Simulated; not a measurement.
**One crystal, many levels of theory: V2O5 (layers cut from the bulk crystal)**

Aim: the gap of V2O5 (layers cut from the bulk crystal) at several levels of theory on one structure, with the time that each takes.

Calculated with an electronic-structure code; density functionals, hybrids and G0W0, plane waves, PAW.

## 1. The starting structure

The cell holds 14 atoms: 10 O and 4 V. Its edges and angles: a = 6.232 Å, b = 6.445 Å, c = 32.300 Å, α = 90.0°, β = 90.0°, γ = 75.5°. It derives from V2O5. Vacuum lies along c.

The structure was relaxed with PBEsol-D3(BJ). The runs that relaxed it are not among those shown. The Coulomb interaction is cut off across the vacuum.

The logs state that the PAW files were generated under PBE.

## 2. PBEsol on the 4×4×1 mesh

Levels along a band path and on the mesh show where this functional puts the band edges.

This step: DFT, PBEsol, plane waves, PAW; PAW set soft_1.

File input.yaml:

```yaml
crystal:
  lattice:
    - [6.2321272406, 0.0138519239, 0.0]
    - [1.6050157544, 6.2422893518, 0.0]
    - [0.0, 0.0, 32.3]
  atoms:
    - { symbol: O, position: [0.6548563055, 0.8853358069, 0.4299229422] }
    - { symbol: O, position: [0.9652492083, 0.307019585, 0.4410496874] }
    - { symbol: O, position: [0.0088111111, 0.8787485282, 0.4777852016] }
    - { symbol: V, position: [0.7191148331, 0.8830084327, 0.4767225207] }
    - { symbol: V, position: [0.8686038878, 0.3376915269, 0.486295923] }
    - { symbol: O, position: [0.659620787, 0.1868788248, 0.4930962243] }
    - { symbol: O, position: [0.7583868568, 0.6100831308, 0.4948866658] }
    - { symbol: O, position: [0.3379892575, 0.5249390607, 0.5051133342] }
    - { symbol: O, position: [0.4367553273, 0.9481433666, 0.5069037757] }
    - { symbol: V, position: [0.2277722265, 0.7973306645, 0.513704077] }
    - { symbol: V, position: [0.3772612812, 0.2520137588, 0.5232774793] }
    - { symbol: O, position: [0.0875650032, 0.2562736632, 0.5222147984] }
    - { symbol: O, position: [0.131126906, 0.8280026064, 0.5589503126] }
    - { symbol: O, position: [0.4415198088, 0.2496863845, 0.5700770578] }
  periodic: [true, true, false]
kpoints:
  mp_grid: { grid: [4, 4, 1] }
  band_path:
    path: [[0, 0, 0], [0.5, 0, 0], [0.5, 0.5, 0], [0, 0.5, 0], [0, 0, 0]]
    npoints: 10
hamiltonian:
  xc: pbesol
  pseudopotentials: { kind: paw, paw: { folder: soft_1 }, xc_functional: pbe }
scf:
  occupations: { method: fermi_dirac, width: 0.02 }
  n_extra_bands: 8
output:
  eigenvalues: true
  forces: true
  stress: true
  write_density: true
  write_potential: true
  elf: true
  volumetric_format: npy
```

Started as:

```
dft run input.yaml --threads 2 --pin off --max-ram 73728MiB --backend cuda --events-out ev --progress --plain --runs-dir out --devices 1 --max-vram 13GiB
```

Numbers of over 12 decimals in the logs are rounded to 6 here.

The log of the run:

```text
scf.n_extra_bands = 8 over 56 filled bands (N_el = 112.0): the run solves 64 bands
GPUs: using 1 of 1 available (devices: 1).
Engine: dft, x86_64-unknown-linux-gnu
Pseudopotentials: kind: paw
Pseudopotential: O, paw, valence charge 6, recommended cutoff 420 eV (normal), soft_1/O.paw
Pseudopotential: V, paw, valence charge 13, recommended cutoff 420 eV (normal), soft_1/V.paw
Functional definition: PBEsol
  exchange = pbesol_x
  correlation = pbesol_c
device memory: the entry about to start is reckoned to put 5.7 GiB on a device that reports 64.0 GiB free (of which the cap on the GPU budget leaves the run 13.0 GiB)
GPU FFT provider: cuFFT
GPU libraries: cuBLAS 13.8.2, cuFFT 12.4.0, cuSOLVER 12.3.4
Crystal: 14 atoms, lattice volume = 1255.840 Å³
Basis set: ecut = 420 eV, 24541 PW (Γ), exchange–correlation on 90×90×432 points (8 copies of the dense FFT grid, shifted against one another)
Bands: 64, of which v1, the nominal top of the filled ones, is band 56 counted from 1 (55 counted from 0)
Symmetry: 2 space group operations
Space group: P-1 (ITA 2), of the structure as read, at distance tolerance 1.1e-4 Å
k-points: 10 of 16
Non-local potential: O, projectors of the file, l = 0: 2, l = 1: 2, l = 2: 1
Non-local potential: V, projectors of the file, l = 0: 3, l = 1: 2, l = 2: 3, l = 3: 1
PAW form: soft (Blöchl's): semilocal exchange-correlation on the pseudo side does not see the compensation charge
PAW frozen core: O, regenerated for the run's functional, and the local potential with it (the file was generated under x = pbe(κ = 0.804, μ = 0.219515), c = pbe(β = 0.066725))
PAW frozen core: V, regenerated for the run's functional, and the local potential with it (the file was generated under x = pbe(κ = 0.804, μ = 0.219515), c = pbe(β = 0.066725))
PAW one-centre angular grid: O, 110 points (default); XC on 64 Gauss nodes
PAW one-centre angular grid: V, 590 points (default); XC on 64 Gauss nodes
Initial density: superposition of atomic densities (neutral atoms: chi_scale 0, normalization atom)
Initial wavefunctions: pseudopotential atomic-orbital guess
GPU buffer pool allocated for 437400 grid points (all kernels)
GPU transforms: local potential and band sums: pruned to the plane-wave sphere, on 45×45×216
Functional: x = pbesol(κ = 0.804, μ = 0.123457), c = pbesol(β = 0.046)
SCF iter   1: F=—  HF=-17174.217747 eV  |F-HF|=—  |Δ(HF+E_count)|=         —  Δρ=8.64e-2  dr2=9.69e1  ethr=3.10e-3  ⟨swp⟩=10.6  Hψ=3296  notcnv=0
preconditioner: auto → Resta (q_TF=auto, 1.824 Å⁻¹)  ε∞=1.6  [insulator: Δε(μ)=5.699 eV  Ē_g=11.798 eV  σ=0.020 eV  W_gap=1.00  n_scr=122 (ndim 8)  ℏωp=9.4 eV  f_vac=0.808  D(μ)=0.00/eV (n_scr^D=0)  ε∞_Penn≈1.6  vacuum switching on, ρ_ref=1.0e-2 e/Å³]
SCF iter   2: F=—  HF=-17223.631502 eV  |F-HF|=—  |Δ(HF+E_count)|=    4.94e1  Δρ=2.43e-1  dr2=9.25e2  ethr=3.10e-3  ⟨swp⟩=6.7  Hψ=2242  notcnv=0  defer=12  recentre
preconditioner: auto → LDOS  [metal: Δε(μ)=0.044 eV  Ē_g=7.891 eV  σ=0.020 eV  W_gap=0.49  n_scr=122 (ndim 8)  ℏωp=9.4 eV  f_vac=0.817  D(μ)=6.66/eV (n_scr^D=10)  β→1.0]
SCF iter   3: F=—  HF=-17162.541915 eV  |F-HF|=—  |Δ(HF+E_count)|=    6.11e1  Δρ=5.37e-2  dr2=4.00e1  ethr=3.10e-3  ⟨swp⟩=6.6  Hψ=2403  notcnv=0  defer=18
SCF iter   4: F=—  HF=-17156.323861 eV  |F-HF|=—  |Δ(HF+E_count)|=    6.22e0  Δρ=1.46e-2  dr2=3.61e0  ethr=3.10e-3  ⟨swp⟩=4.8  Hψ=1735  notcnv=0  defer=23
SCF iter   5: F=—  HF=-17156.045219 eV  |F-HF|=—  |Δ(HF+E_count)|=   2.79e-1  Δρ=9.44e-3  dr2=9.87e-1  ethr=3.10e-3  ⟨swp⟩=3.6  Hψ=1060  notcnv=0  defer=24
SCF iter   6: F=—  HF=-17155.892145 eV  |F-HF|=—  |Δ(HF+E_count)|=   1.53e-1  Δρ=4.19e-3  dr2=2.74e-1  ethr=8.81e-4  ⟨swp⟩=4.7  Hψ=1513  notcnv=0  defer=24
SCF iter   7: F=—  HF=-17155.870599 eV  |F-HF|=—  |Δ(HF+E_count)|=   2.15e-2  Δρ=2.77e-3  dr2=1.05e-1  ethr=2.45e-4  ⟨swp⟩=4.4  Hψ=1132  notcnv=0  defer=23
SCF iter   8: F=—  HF=-17155.860981 eV  |F-HF|=—  |Δ(HF+E_count)|=   9.62e-3  Δρ=1.49e-3  dr2=3.03e-2  ethr=9.38e-5  ⟨swp⟩=4.1  Hψ=1133  notcnv=0  defer=23
SCF iter   9: F=—  HF=-17155.857431 eV  |F-HF|=—  |Δ(HF+E_count)|=   3.55e-3  Δρ=3.82e-4  dr2=1.01e-3  ethr=2.71e-5  ⟨swp⟩=3.9  Hψ=1126  notcnv=0  defer=22
SCF iter  10: F=—  HF=-17155.856967 eV  |F-HF|=—  |Δ(HF+E_count)|=   4.64e-4  Δρ=1.88e-4  dr2=3.12e-4  ethr=8.99e-7  ⟨swp⟩=3.7  Hψ=1385  notcnv=0  defer=22
SCF iter  11: F=—  HF=-17155.857306 eV  |F-HF|=—  |Δ(HF+E_count)|=   3.40e-4  Δρ=1.14e-4  dr2=1.85e-4  ethr=2.79e-7  ⟨swp⟩=2.7  Hψ=1094  notcnv=0  defer=21
SCF iter  12: F=—  HF=-17155.857198 eV  |F-HF|=—  |Δ(HF+E_count)|=   1.08e-4  Δρ=5.90e-5  dr2=4.83e-5  ethr=1.66e-7  ⟨swp⟩=2.6  Hψ=1004  notcnv=0  defer=21
SCF iter  13: F=—  HF=-17155.858629 eV  |F-HF|=—  |Δ(HF+E_count)|=   1.43e-3  Δρ=1.06e-5  dr2=7.80e-7  ethr=4.31e-8  ⟨swp⟩=2.3  Hψ=1001  notcnv=0  defer=21
SCF iter  14: F=—  HF=-17155.858633 eV  |F-HF|=—  |Δ(HF+E_count)|=   4.14e-6  Δρ=8.60e-6  dr2=1.12e-6  ethr=6.96e-10  ⟨swp⟩=3.0  Hψ=1411  notcnv=0  defer=21
SCF iter  15: F=—  HF=-17155.858633 eV  |F-HF|=—  |Δ(HF+E_count)|=   4.85e-7  Δρ=3.11e-6  dr2=1.13e-7  ethr=6.96e-10  ⟨swp⟩=2.2  Hψ=966  notcnv=0  defer=21
SCF iter  16: F=-17155.858634 eV  HF=-17155.858634 eV  |F-HF|=6.23e-8  |Δ(HF+E_count)|=   2.83e-7  Δρ=1.53e-6  dr2=3.49e-8  ethr=8.93e-11  ⟨swp⟩=25.6  Hψ=6190  notcnv=0
SCF 1 converged in 16 iterations: F = -17155.858634 eV  dr2 = 3.49e-8
[...]
device memory: the entry about to start is reckoned to put 4.5 GiB on a device that reports 61.3 GiB free (of which the cap on the GPU budget leaves the run 13.0 GiB)
NSCF: frozen V_eff on 41 k-points
WARN: The output density's exchange-correlation potential varies sharply where the density is thin. Do not read a vacuum level from v_tot or v_xc, or from such a field of the output density. On a cell that repeats whose density bears no net charge and no dipole along the vacuum's axis use v_es (v_loc + v_h of the components); under efield.dipole_correction with no amplitude use v_es + v_field, which holds any externa [...]
SCF converged after 16 iterations
Free energy (F): -17155.858634 eV
Harris-Foulkes:  -17155.858634 eV  (|F-HF|=6.23e-8)
Internal energy: -17155.858634 eV  (E = F + TS)
E sigma→0 (E₀):  -17155.858634 eV
Fermi energy:    -7.728039 eV
--- Per-component energies (eV) ---
  E_band       = -2839.479330
  E_kinetic    = 2843.548180
  E_local      = -209160.638409  (includes V_loc(G=0)·N_el)
  E_nonlocal   = 848.615509
  E_hartree    = 102685.444971
  E_xc         = -1153.980371
  E_vxc        = -1473.594708  (∫ρ·V_xc dr)
  E_paw        = -5956.638764  (= ΣΔE_a)
  E_vpaw       = -1268.315804  (= ΣTr[D̂ρ^β])
  E_aug_tail   = 0.010981  (compensation charges beyond the density's cutoff)
  E_ewald      = 92736.827672
  E_core_change = 0.951596  (= ΣΔE_core)
  E_smearing   = -0.000000  (= −TS)
  E_closure    = 0.000000  (closes the sum)
  Σ components = -17155.858634   (vs F -17155.858634, Δ=0.00e0)
--- Forces (eV/Å), atoms counted from 1 ---
  atom   1  O      0.00042337    -0.00053568    -0.01775711
  atom   2  O     -0.00064440     0.00031775    -0.01346999
  atom   3  O     -0.00483723     0.00325583    -0.00551723
  atom   4  V      0.00232943     0.00087768    -0.01202320
  atom   5  V     -0.00479689    -0.00102818    -0.01283716
  atom   6  O     -0.00306324    -0.00134337    -0.00128956
  atom   7  O     -0.00103288     0.00220317    -0.00154656
  atom   8  O      0.00103288    -0.00220317     0.00154656
  atom   9  O      0.00306324     0.00134337     0.00128956
  atom  10  V      0.00479689     0.00102818     0.01283716
  atom  11  V     -0.00232943    -0.00087768     0.01202320
  atom  12  O      0.00483723    -0.00325583     0.00551723
  atom  13  O      0.00064440    -0.00031775     0.01346999
  atom  14  O     -0.00042337     0.00053568     0.01775711
  max |Σ_I F_I| component: 3.47e-18 eV/Å
--- 2D stress c σ (N/m, compression-positive) ---
        0.406051      -0.005667       0.000000
       -0.005667       0.404812       0.000000
        0.000000       0.000000       0.000000
  P = ½ c Tr σ = 0.4054 N/m
--- Band table (eV; the first three rows and the last of 10) ---
  k-point 0: bands = [... 52 lower, -9.3190, -9.1916, -9.0245, -8.9749, -6.1953, -6.1644, -5.1831, -5.1548, ... 4 higher]
  k-point 1: bands = [... 52 lower, -9.3959, -9.1717, -8.9631, -8.9431, -6.2377, -6.2193, -5.3062, -5.1043, ... 4 higher]
  k-point 2: bands = [... 52 lower, -9.4183, -9.1564, -9.0117, -8.9319, -6.2894, -6.2626, -5.2203, -5.0931, ... 4 higher]
  k-point 9: bands = [... 52 lower, -9.3303, -9.1443, -9.0878, -8.8783, -6.5678, -6.5629, -5.4484, -5.2594, ... 4 higher]
```

It took 16 s on 1 × NVIDIA H100 80GB HBM3 (shared by 6 runs) with 2 threads of AMD EPYC 7R13 (Zen 3), shared host; peak memory 1.5 GiB; 18 s of CPU time.

The column dr2 measures how far the density is from self-consistency, as an energy; F and HF (Harris–Foulkes) agree once it is small.

Numbers from this step:

```yaml
filled_bands: 56
gap: 2.293 eV
valence_top_at: S
conduction_bottom_at: k = (0.500, 0.400, 0.000)
least_direct_gap: 2.302 eV
cell_height: 32.3 Å
thickness_between_outer_atoms: 4.527 Å
ionisation_potential_top_face: 8.878 eV
electron_affinity_top_face: 6.586 eV
```

Over mesh and path the gap is 2.293 eV, from k = (0.500, 0.500, 0.000) to k = (0.500, 0.400, 0.000). The least direct gap found is 2.302 eV, at k = (0.500, 0.450, 0.000). On the 4×4×1 mesh alone the same run gives 2.310 eV, so that mesh misses an edge of PBEsol: 2.310 − 2.293 = +0.017 eV. The program's warnings for this run: xc potential rough in thin density.

## 3. PBEsol+SOC on the 4×4×1 mesh

This run has two-component orbitals with spin-orbit coupling.

This step: DFT, PBEsol with spin-orbit coupling, plane waves, PAW; PAW set soft_1.

Edit input.yaml of step 2 so:

```diff
@@ -24,10 +24,19 @@
   band_path:
-    path: [[0, 0, 0], [0.5, 0, 0], [0.5, 0.5, 0], [0, 0.5, 0], [0, 0, 0]]
-    npoints: 10
+    path:
+      - [0.0, 0.0, 0.0]
+      - [0.5, 0.0, 0.0]
+      - [0.5, 0.5, 0.0]
+      - [0.0, 0.5, 0.0]
+      - [0.5, 0.4, 0.0]
+      - [0.5, 0.45, 0.0]
+    npoints: 1
 hamiltonian:
   xc: pbesol
-  pseudopotentials: { kind: paw, paw: { folder: soft_1 }, xc_functional: pbe }
+  pseudopotentials: { kind: paw_fr, paw: { folder: soft_1 }, xc_functional: pbe }
 scf:
-  occupations: { method: fermi_dirac, width: 0.02 }
-  n_extra_bands: 8
+  occupations: { method: fixed }
+  n_extra_bands: 16
+magnetization:
+  noncollinear: true
+  spin_orbit: true
 output:
```

The log of the run:

```text
[...]
GPUs: using 1 of 1 available (devices: 1).
[...]
non-collinear run that drives no moment, with spin-orbit: no starting moment large enough to seed its density (crystal.atoms[].spin), no starting occupations that ask for one, no magnetisation constraint and no magnetic field, so the semilocal B_xc is pinned to zero
[...]
GPU FFT provider: cuFFT
GPU libraries: cuBLAS 13.8.2, cuFFT 12.4.0, cuSOLVER 12.3.4
Crystal: 14 atoms, lattice volume = 1255.840 Å³
Basis set: ecut = 420 eV, 24541 PW (Γ), exchange–correlation on 90×90×432 points (8 copies of the dense FFT grid, shifted against one another)
Bands: 128, of which v1, the nominal top of the filled ones, is band 112 counted from 1 (111 counted from 0)
Symmetry: 2 space group operations + 2 with time reversal
[...]
k-points: 10 of 16
[...]
atom  10  V      0.00476466     0.00105267     0.01282117
  atom  11  V     -0.00237419    -0.00084867     0.01184485
  atom  12  O      0.00490114    -0.00325753     0.00549740
  atom  13  O      0.00059676    -0.00030311     0.01360539
  atom  14  O     -0.00036268     0.00051508     0.01787769
  max |Σ_I F_I| component: 6.94e-18 eV/Å
--- 2D stress c σ (N/m, compression-positive) ---
        0.405629      -0.005686       0.000000
       -0.005686       0.404274       0.000000
        0.000000       0.000000       0.000000
  P = ½ c Tr σ = 0.4050 N/m
--- Band table (eV; the first three rows and the last of 10) ---
  k-point 0: bands = [... 108 lower, -9.0244, -9.0244, -8.9747, -8.9747, -6.1954, -6.1954, -6.1646, -6.1646, ... 12 higher]
  k-point 1: bands = [... 108 lower, -8.9632, -8.9632, -8.9427, -8.9427, -6.2390, -6.2390, -6.2182, -6.2182, ... 12 higher]
  k-point 2: bands = [... 108 lower, -9.0115, -9.0115, -8.9318, -8.9318, -6.2896, -6.2896, -6.2628, -6.2628, ... 12 higher]
  k-point 9: bands = [... 108 lower, -9.0876, -9.0876, -8.8782, -8.8782, -6.5680, -6.5680, -6.5629, -6.5629, ... 12 higher]
[key lines of the parts left out:]
SCF converged after 15 iterations
Magnetization: |M| = 0.0000 μB,  M = (+0.0000, +0.0000, +0.0000) μB
Free energy (F): -17156.231361 eV
Fermi energy:    -8.878184 eV
```

Elapsed: 15 s, on 1 × NVIDIA H100 80GB HBM3 (shared by 6 runs) with 2 threads; peak memory 2.9 GiB; 19 s of CPU time.

Numbers from this step:

| Quantity | Value |
| --- | --- |
| gap | 2.292 eV |
| valence top at | S |
| conduction bottom at | k = (0.500, 0.400, 0.000) |
| least direct gap | 2.302 eV |
| cell height | 32.3 Å |
| thickness between outer atoms | 4.527 Å |
| ionisation potential (top face) | 8.878 eV |
| electron affinity (top face) | 6.586 eV |

Over mesh and listed points the gap is 2.292 eV, from k = (0.500, 0.500, 0.000) to k = (0.500, 0.400, 0.000). The least direct gap found is 2.302 eV, at k = (0.500, 0.450, 0.000). On the 4×4×1 mesh alone the same run gives 2.310 eV, so that mesh misses an edge of PBEsol+SOC: 2.310 − 2.292 = +0.018 eV. PBEsol+SOC against PBEsol: 2.292 − 2.293 = −0.001 eV, with the same mesh, set of files (read in its fully relativistic form for the spin-orbit run) and cutoff, and both edges at the same k points. The spin-orbit run sees mesh and listed points alone, so its gap is an upper bound: the coupling can move an edge off these points, and the change over the zone, its sign included where it is small, is not known. The program's warnings for this run: xc potential rough in thin density.

## 4. HSE06 on the 4×4×1 mesh

HSE06 mixes in a quarter of exact exchange at short range.

This step: DFT, HSE06, plane waves, PAW; PAW set soft_1.

Edit input.yaml of step 3 so:

```diff
@@ -33,17 +33,8 @@
 hamiltonian:
-  xc: pbesol
-  pseudopotentials: { kind: paw_fr, paw: { folder: soft_1 }, xc_functional: pbe }
+  xc: hse06
+  pseudopotentials: { kind: paw, paw: { folder: soft_1 } }
 scf:
   occupations: { method: fixed }
-  n_extra_bands: 16
-magnetization:
-  noncollinear: true
-  spin_orbit: true
+  n_extra_bands: 8
 output:
   eigenvalues: true
-  forces: true
-  stress: true
-  write_density: true
-  write_potential: true
-  elf: true
-  volumetric_format: npy
```

The log of the run:

```text
[...]
GPUs: using 1 of 1 available (devices: 1).
[...]
davidson cushion auto → on  (no smearing: the cushion is to keep the highest requested band from converging to the state above it; pin scf.eigensolver.cushion to override)
[...]
GPU FFT provider: cuFFT
GPU libraries: cuBLAS 13.8.2, cuFFT 12.4.0, cuSOLVER 12.3.4
Crystal: 14 atoms, lattice volume = 1255.840 Å³
Basis set: ecut = 420 eV, 24541 PW (Γ)
[...]
k-point 0: bands = [... 52 lower, -10.5050, -10.3712, -10.1558, -10.1180, -5.7196, -5.6644, -4.7716, -4.6843, ... 4 higher]
  k-point 1: bands = [... 52 lower, -10.5616, -10.3490, -10.0998, -10.0614, -5.7602, -5.7007, -4.8787, -4.6613, ... 4 higher]
  k-point 2: bands = [... 52 lower, -10.5124, -10.3234, -10.1206, -10.0788, -5.7922, -5.7496, -4.7916, -4.6366, ... 4 higher]
  k-point 9: bands = [... 52 lower, -10.5298, -10.3252, -10.2127, -9.9027, -6.1044, -6.0709, -5.0376, -4.8204, ... 4 higher]
  the weakly bound empty levels are not read free of the cell's end (exact_exchange)
[key lines of the parts left out:]
Free energy (F): -17322.733905 eV
Fermi energy:    -9.902674 eV
```

Run time: 2.8 min. Hardware: 1 × NVIDIA H100 80GB HBM3 (shared by 6 runs) with 2 threads; peak memory 3.3 GiB; 3.9 min of CPU time.

Numbers from this step:

| Quantity | Value |
| --- | --- |
| gap | 3.795 eV |
| valence top at | S |
| conduction bottom at | k = (0.500, 0.400, 0.000) |
| least direct gap | 3.798 eV |
| ionisation potential (top face) | 9.903 eV |
| electron affinity (top face) | 6.108 eV |
| exact-exchange fraction | 0.25 |

Over mesh and listed points the gap is 3.795 eV, from k = (0.500, 0.500, 0.000) to k = (0.500, 0.400, 0.000). The least direct gap found is 3.798 eV, at k = (0.500, 0.500, 0.000). On the 4×4×1 mesh alone the same run gives 3.798 eV, so that mesh misses an edge of HSE06: 3.798 − 3.795 = +0.003 eV. HSE06 against PBEsol: 3.795 − 2.293 = +1.502 eV, with the same mesh, files and cutoff, and both edges at the same k points. The program's warnings for this run: metallic iterate.

(Part 1 of 2 ends here.)

[Paths, hosts, dates, memory and timing lines, banners, echoed tables and standing remarks are left out of the program output.]

[Logs are printed without paths, hosts, clocks, repeated set-up lines and the standing remarks that a program may print on its own settings, such as how far it seeks lower states.]

[Runs of the session that timed out or met a known fault of the program may be left out.]

[Cells called generated may have been cut or substituted from an entry of the Crystallography Open Database or the Materials Project.]

[Hosts, paths, dates, database ids (printed as entryN), source tags and the programs' standing remarks are cut or masked in the printed files.]
